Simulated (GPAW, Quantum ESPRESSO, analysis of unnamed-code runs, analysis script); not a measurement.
# H_i in AlH3 (R-3c): levels and formation energies (GPAW)

At which Fermi levels does H_i in AlH3 (R-3c) change its charge? Model: a cell of 64 host atoms with 1 H put in.

Program: GPAW 26.7.0. Level of theory: GPAW plane-wave PAW DFT, PBEsol. Results are calculated unless marked as measured.

### 1. The starting structure

The cell holds 65 atoms: 16 Al and 49 H. Cell: a = 9.315 Å, b = 9.315 Å, c = 9.315 Å, α = 55.6°, β = 55.6°, γ = 55.6°. It derives from AlH3 (space group R-3c). Nearest the centre at fractional (0.460, 0.107, 0.255): H65 at 0.00 Å, H5 at 1.47 Å, H54 at 1.47 Å, H4 at 1.55 Å, H7 at 1.61 Å, Al1 at 1.64 Å, Al42 at 2.08 Å, H40 at 2.39 Å.

As a file:

```xyz
65
Lattice="4.3441 2.5081 7.8486 -4.3441 2.5081 7.8486 0.0000 -5.0161 7.8486" Properties=species:S:1:pos:R:3 pbc="T T T"
Al    0.0000    0.0000    5.8865
Al    0.0000    0.0000    0.0000
H    -0.7520    1.2056    4.9054
H     1.4201    0.0484    4.9054
H     0.6681    1.2540    6.8675
H    -1.4201   -0.0484    6.8675
H     0.7520   -1.2056    6.8675
H    -0.6681   -1.2540    4.9054
Al    0.0000   -2.5081    9.8108
Al    0.0000   -2.5081    3.9243
H    -0.7520   -1.3024    8.8297
H     1.4201   -2.4597    8.8297
H     0.6681   -1.2540   10.7918
H    -1.4201   -2.5565   10.7918
H     0.7520   -3.7137   10.7918
H    -0.6681   -3.7621    8.8297
Al   -2.1720    1.2540    9.8108
Al   -2.1720    1.2540    3.9243
H    -2.9240    2.4597    8.8297
H    -0.7520    1.3024    8.8297
H    -1.5039    2.5081   10.7918
H    -3.5921    1.2056   10.7918
H    -1.4201    0.0484   10.7918
H    -2.8402    0.0000    8.8297
Al   -2.1720   -1.2540   13.7351
Al   -2.1720   -1.2540    7.8486
H    -2.9240   -0.0484   12.7540
H    -0.7520   -1.2056   12.7540
H    -1.5039    0.0000   14.7161
H    -3.5921   -1.3024   14.7161
H    -1.4201   -2.4597   14.7161
H    -2.8402   -2.5081   12.7540
Al    2.1720    1.2540    9.8108
Al    2.1720    1.2540    3.9243
H     1.4201    2.4597    8.8297
H     3.5921    1.3024    8.8297
H     2.8402    2.5081   10.7918
H     0.7520    1.2056   10.7918
H     2.9240    0.0484   10.7918
H     1.5039    0.0000    8.8297
Al    2.1720   -1.2540   13.7351
Al    2.1720   -1.2540    7.8486
H     1.4201   -0.0484   12.7540
H     3.5921   -1.2056   12.7540
H     2.8402    0.0000   14.7161
H     0.7520   -1.3024   14.7161
H     2.9240   -2.4597   14.7161
H     1.5039   -2.5081   12.7540
Al    0.0000    2.5081   13.7351
Al    0.0000    2.5081    7.8486
H    -0.7520    3.7137   12.7540
H     1.4201    2.5565   12.7540
H     0.6681    3.7621   14.7161
H    -1.4201    2.4597   14.7161
H     0.7520    1.3024   14.7161
H    -0.6681    1.2540   12.7540
Al    0.0000    0.0000   17.6594
Al    0.0000    0.0000   11.7729
H    -0.7520    1.2056   16.6783
H     1.4201    0.0484   16.6783
H     0.6681    1.2540   18.6404
H    -1.4201   -0.0484   18.6405
H     0.7520   -1.2056   18.6404
H    -0.6681   -1.2540   16.6783
H     1.5304    0.1427    6.4488
```

Screening for the image-charge correction: ε∞ = (5.00, 5.00, 5.21) along x, y and z, ε0 = (11.75, 11.75, 14.61) along x, y and z, from a response run on this crystal (DFPT, PBEsol, ph.x of Quantum ESPRESSO) at that run's own cell.

The cell's shortest repeat is 8.7 Å.

### 2. GPAW: the charge states

Each charge needs its own total energy at its own relaxed structure. GPAW starts from the structures that Quantum ESPRESSO relaxed in the same cell. A uniform background keeps charged cells neutral.

Method: GPAW plane-wave PAW DFT, PBEsol. One state in full; the table below says how the others differ.

Contents of run.py:

```python
import numpy as np
from ase.io import read, write
from ase.parallel import parprint, world
from gpaw import GPAW, PW
from gpaw import setup_paths
from ase.optimize import BFGS

setup_paths.insert(0, '.')
atoms = read('POSCAR')
calc = GPAW(mode=PW(550),
            xc='PBEsol',
            kpts=[[0.25, 0.25, 0.25]],
            charge=-1,
            occupations={'name': 'fermi-dirac', 'width': 0.001},
            nbands=57,
            convergence={'density': 1e-05, 'forces': 0.001},
            maxiter=150,
            symmetry='off',
            txt='gpaw.txt')
atoms.calc = calc
opt = BFGS(atoms, trajectory='relax.traj', logfile='-')
done = opt.run(fmax=0.025, steps=80)
parprint('Converged:', done)
energy = atoms.get_potential_energy()
forces = atoms.get_forces()
parprint(f'Energy: {energy:.6f} eV, largest force {np.linalg.norm(forces, axis=1).max():.4f} eV/A')
calc.write('gs.gpw')
write('final.xyz', atoms)
for s in range(calc.get_number_of_spins()):
    parprint('Levels (eV), spin', s, calc.get_eigenvalues(kpt=0, spin=s)[-16:].round(3))
field = calc.get_electrostatic_potential()
if world.rank == 0:
    np.save('potential.npy', field)
field = calc.get_pseudo_density()
if world.rank == 0:
    np.save('density.npy', field)
```

Contents of POSCAR:

```
Al H  Al H  Al H  Al H  Al H  Al H  Al H  Al H 
 1.0000000000000000
     4.3440843242390308    2.5080583060399326    7.8486105121096168
    -4.3440843242390308    2.5080583060399388    7.8486105121096168
     0.0000000000000000   -5.0161164121917476    7.8486105112058651
 Al  H   Al  H   Al  H   Al  H   Al  H   Al  H   Al  H   Al  H  
   2   6   2   6   2   6   2   6   2   6   2   6   2   6   2   7
Direct
  0.2621511057418125  0.2244517053886789  0.2722074368599099
  0.0037235225373090 -0.0027046863432491 -0.0019906070925203
[... 1 atom line left out ...]
  0.3174854032153956  0.0857868073650767  0.1632602012181600
  0.4517634287963815  0.2975165544169491  0.1246267351595471
[... 1 atom line left out ...]
  0.2497096876507836  0.1709927752729420  0.4932494301767286
[... 26 atom lines left out ...]
  0.4938718250224760  0.0055556228269517 -0.0045383266135236
[... 5 atom lines left out ...]
  0.5493884940125716  0.2011426840983962  0.3617231622357019
[... 1 atom line left out ...]
  0.4846408240022700  0.0085441328501184  0.4823849901062606
[... 4 atom lines left out ...]
  0.7991278068148178  0.1244399196523873  0.9523884080145079
  0.5474073841321699  0.2069162803533642  0.8724916387071174
[... 2 atom lines left out ...]
  0.6815881442377268  0.8940679749156728  0.0655478312263632
[... 2 atom lines left out ...]
  0.7028959723968644  0.9184273445329298  0.3157082923318326
[... 10 atom lines left out ...]
  0.4484178670135566  0.0107376554174307  0.3172072426663488
```

Command:

```sh
$ gpaw-setup -f PBEsol Al H
$ OMP_NUM_THREADS=1 mpirun -n 4 gpaw python run.py > stdout
```

Output:

```text
[shortened: banners, details of potentials and solvers, and blank lines are left out]
Input parameters:
  mode=PW(ecut=550.0),
  charge=-1,
  convergence={'density': 1e-05, 'forces': 0.001},
  kpts=KPoints(kpts=array([[0.25, 0.25, 0.25]])),
  maxiter=150,
  nbands=57,
  occupations=Occupations(name='fermi-dirac', width=0.001),
  symmetry=Symmetry(point_group=False, time_reversal=False),
  xc=XC(name='PBEsol')
Atoms  # Å, Bohr magnetons
|    | symbol |         x |         y |         z |    initial magnetic moments |
|  0 |     Al |  0.163769 | -0.144996 |  5.955606 | ( 0.0000,  0.0000,  0.0000) |
[...]
Unit cell  # Å
| periodic |         x |         y |        z |  lengths |    angles |
|      yes |  4.344084 |  2.508058 | 7.848611 | 9.314618 | 55.598204 |
|      yes | -4.344084 |  2.508058 | 7.848611 | 9.314618 | 55.598204 |
|      yes |  0.000000 | -5.016116 | 7.848611 | 9.314618 | 55.598204 |
Number of symmetries: 1
|   | kind |            matrix            |
| 0 |  E   |  1, 0, 0,  0, 1, 0,  0, 0, 1 |
BZ-sampling:
  Number of BZ points: 1
  Number of IBZ points: 1
K-points  # in reciprocal-cell coordinates
|   |                                coordinates |     weight |
| 0 | (  0.25000000,   0.25000000,   0.25000000) | 1.00000000 |
Plane wave coefficients: 15024
Cutoff: 550.0 eV
Spin-components: 1 (collinear spins)
Bands:           57
Projectors:      227
Spin-degeneracy: 2
Datatype:        complex128
Density:
  Valence electrons: 97.0
  Components: 1
  Grid points: [54 54 54]
  Charge: -1.0  # |e|
Potential:
  Grid points: [54 54 54]
species:
  Al:
    valence: 3
[...]
|iter:   2| | -233.926810 | -2.07 | -0.55 |      |
|iter:   3| | -225.791053 | -1.37 | -0.57 |      |
|iter:   4| | -225.659334 | -2.64 | -1.30 |      |
[...]
|iter:   9| | -225.660318c| -7.45c| -4.12 |      |
|iter:  10| | -225.660318c| -8.03c| -4.75 |      |
|iter:  11| | -225.660318c| -8.72c| -5.07c|      |
|iter:  12| | -225.660318c| -9.51c| -5.62c|-4.42c|
Converged in 12 steps
[...]
Energy contributions relative to reference atoms: (reference = -106042.019857)
Energy contributions:
  Kinetic:         229.669363
  Coulomb:        -204.805955
  Zero:             -0.147087
  External:          0.000000
  Xc:             -250.376637
  Entropy:          -0.000000
[...]
Free energy:    -225.660318
  Extrapolated:   -225.660318
[...]
Fermi level: 2.763
[...]
| band index |      eig [eV] | occ [0-2] |
|          0 |        -7.931 |     2.000 |
[...]
Gap: 1.931 eV
[...]
Forces  # eV/Ang
|        x |        y |        z |
| -0.01918 |  0.01069 | -0.00238 |  # Al   0
[...]
SCF iterations
|iter     | |      energy | eigst |  dens |force |
[...]
Converged in 8 steps
[...]
Energy contributions relative to reference atoms: (reference = -106042.019857)
Energy contributions:
  Kinetic:         227.601896
  Coulomb:        -203.195749
  Zero:             -0.146196
  External:          0.000000
  Xc:             -249.922355
  Entropy:          -0.000000
[...]
Free energy:    -225.662404
  Extrapolated:   -225.662404
[...]
Fermi level: 2.763
[...]
| band index |      eig [eV] | occ [0-2] |
|          0 |        -7.926 |     2.000 |
[...]
Gap: 1.934 eV
[...]
Forces  # eV/Ang
|        x |        y |        z |
|  0.00734 | -0.00594 |  0.00461 |  # Al   0
[key lines of the parts left out:]
dipole moment: (-12.521340, -24.928947, -11.355859)  # |e|*Ang
```

Run time: 79 s. Hardware: 4 MPI ranks of Arm Neoverse V2, shared host; peak memory 1.3 GiB.

The runs, on 4 MPI ranks of Arm Neoverse V2, shared host:

| charge | moment held (μB) | k-points | occupations | outcome | force calls | largest force component (eV/Å) | time |
| --- | --- | --- | --- | --- | --- | --- | --- |
| −1 | no spin | one point at (¼, ¼, ¼) | 0.001 eV wide | converged | 6 | 0.018 | 79 s |
| −1 | no spin | 2×2×2 shifted by half a step | 0.001 eV wide | converged | 1 | 0.16 | 2.1 min |
| +1 | no spin | one point at (¼, ¼, ¼) | 0.001 eV wide | converged | 7 | 0.020 | 90 s |
| +1 | no spin | 2×2×2 shifted by half a step | 0.001 eV wide | converged | 1 | 0.046 | 2.1 min |
| 0 | 1 | one point at (¼, ¼, ¼) | 0.001 eV wide | converged | 11 | 0.016 | 5.2 min |
| 0 | 1 | 2×2×2 shifted by half a step | 0.001 eV wide | converged | 1 | 0.070 | 3.7 min |

### 3. Corrections and levels

A charged cell interacts with its periodic copies and the background. The energy of a point charge, screened by the host's static dielectric constant, removes the leading part. The potential at far atoms (Gaussian weight of 0.7 Å), less the host's and less the model's, gives a shift, which enters times the charge.

The host is the defect-free supercell at the same k-points; band edges come from the unit cell, dense mesh. Chemical potentials: Al (fcc) and H (H2 molecule), in the same program.

GPAW, by state, in eV:

| charge | moment (μB) | energy over the host, electrons at the valence top | point-charge term | shift at far sites | its spread | correction |
| --- | --- | --- | --- | --- | --- | --- |
| −1 | 0 | 0.877 | 0.206 | 0.150 | 0.097 | 0.055 |
| +1 | 0 | -4.635 | 0.206 | 0.006 | 0.170 | 0.212 |
| 0 | 1 | -1.374 | 0.000 | 0.064 | 0.174 | 0.000 |

Potentials at atomic sites for charge −1, some of the atoms:

| atom | distance from the model charge, at the starting site (Å) | potential less the host's (eV) | point-charge model (eV) |
| --- | --- | --- | --- |
| H5 | 1.467 | 0.067 | 0.355 |
| H54 | 2.093 | 0.136 | 0.145 |
| H47 | 2.819 | 0.062 | 0.020 |
| H3 | 2.937 | 0.740 | 0.011 |
| H8 | 3.025 | 0.016 | 0.006 |
| H36 | 3.437 | -0.019 | -0.019 |
| Al33 | 3.605 | -0.035 | -0.021 |
| H21 | 3.747 | 0.132 | -0.029 |
| H15 | 3.921 | -0.109 | -0.038 |
| Al25 | 4.002 | -0.072 | -0.057 |
| H62 | 4.389 | 0.066 | -0.060 |
| H38 | 4.533 | 0.039 | -0.056 |
| Al18 | 4.579 | 0.138 | -0.077 |
| Al17 | 4.742 | -0.050 | -0.061 |
| H43 | 5.096 | -0.026 | -0.071 |
| H32 | 5.169 | -0.043 | -0.081 |

Levels between the charges obtained, the lowest state of each, in eV from the valence top:

| level | corrected | uncorrected |
| --- | --- | --- |
| (+1/0) | 3.049 | 3.261 |
| (0/−1) | 2.306 | 2.251 |

Limit set by the element alone; other compounds of these elements are not counted. Chemical potentials from the elements' reference states: Al 0.00 eV, H -0.04 eV. Formation energies (Al-rich), with the Fermi level at the valence top and at the conduction bottom (gap 2.35 eV):

| charge | at valence top (eV) | at conduction bottom (eV) | correction included (eV) |
| --- | --- | --- | --- |
| +1 | -1.02 | 1.33 | 0.21 |
| 0 | 2.02 | 2.02 | 0.00 |
| −1 | 4.33 | 1.98 | 0.06 |

```tsv
Fermi level (eV)	lowest formation energy (eV)
0.00	-1.02
0.21	-0.81
0.43	-0.60
0.64	-0.38
0.86	-0.17
1.07	0.04
1.28	0.26
1.50	0.47
1.71	0.69
1.93	0.90
2.14	1.12
2.35	1.33
```

Limit set by the element alone; other compounds of these elements are not counted. Chemical potentials from the elements' reference states: H 0.00 eV, Al -0.11 eV. Formation energy by charge state (H-rich; gap 2.35 eV):

| charge | at valence top (eV) | at conduction bottom (eV) | correction included (eV) |
| --- | --- | --- | --- |
| +1 | -1.06 | 1.29 | 0.21 |
| 0 | 1.99 | 1.99 | 0.00 |
| −1 | 4.29 | 1.94 | 0.06 |

```
Fermi level (eV)  lowest formation energy (eV)
            0.00                         -1.06
            0.21                         -0.85
            0.43                         -0.63
            0.64                         -0.42
            0.86                         -0.21
            1.07                          0.01
            1.28                          0.22
            1.50                          0.44
            1.71                          0.65
            1.93                          0.87
            2.14                          1.08
            2.35                          1.29
```

### 4. Results

```yaml
gap_of_the_host: 2.35 eV
formation_energy_at_charge_plus_1_fermi_level_at_the_valence_top_the_exchanged_atoms_from_their_elements: -1.06 eV
```

What this shows: With GPAW, H_i has no stable level inside the gap between charges −1 and +1 (the lowest state changes at (+1/−1) 2.68 eV), in a gap of 2.35 eV. The largest correction, 0.212 eV at charge +1, is 0.206 eV from the point charge and 0.006 eV from the shift. Of the steps between neighbouring charges, (+1/0) (3.05 eV) lies outside the gap. Where such a step puts a carrier into a host band, it costs more at these k-points than at the band edge (no band-filling term is applied), and its value means little; where the carrier stays bound, the too small gap or a large relaxation puts the step outside. The step into charge 0 lies higher than the step out of it, so by these energies that charge is never the lowest (negative-U order). (0/−1) stands at 2.31 eV corrected and at 2.19 eV with the shift of the neutral cell alone; the second value is within 0.25 eV of a band edge or past it. The correction assumes a bound carrier. At charge 0 the farther half of the atoms holds 50 % of the site moments, so the unpaired carrier is spread over the cell. At charge 0 the highest filled level, taken at these k-points, reaches the height of the host's conduction bottom or passes it, so a bound state there is at best a resonance with the band. The largest move off an ideal site is 0.8 Å at charge −1 and 1.2 Å at +1; each charge was relaxed from one start, so a lower structure may have been missed. The added atom ends up to 1.2 Å from its starting site, where the model charge stands; other sites weren't tried, so a charge may sit in a place that isn't its lowest. The potential shift scatters over the far sites; times the charge that is up to 0.17 eV, a measure of how far the corrections hold. At the relaxations' single k-point the defect-free supercell missed the unit cell's energy by 0.02 eV an atom, so the energies were taken again on a 2×2×2 mesh, where forces reach 0.16 eV/Å: the structures are not quite minima there. Under Al-rich conditions the lowest formation energy of the charges run is negative for Fermi levels from 0.00 to 1.02 eV. Under H-rich conditions the lowest formation energy of the charges run is negative for Fermi levels from 0.00 to 1.06 eV. The elemental reference is the H2 molecule, taken at 0 K, with no correction of the binding and no zero-point energy. Limits: periodic copies of the defect are only 8.7 Å apart; PBEsol makes the gap too small and tends to spread out bound carriers; force components of up to 0.16 eV/Å remain in a run at the final settings.

[Logs are printed without paths, hosts, clocks, repeated set-up lines and the standing remarks that a program may print on its own settings, such as how far it seeks lower states.]

[Hosts, paths, dates, database ids (printed as entryN), source tags and the programs' standing remarks are cut or masked in the printed files.]

[Where a table of states has a column of steps, it counts the stored structures, which are thinned; the runs took as many ionic steps or more.]

[For some hosts the program warned that the k-mesh of the response run may be too coarse for force constants and the static dielectric constant; such warnings are not shown here.]

[This study's Quantum ESPRESSO runs used version 7.5.]
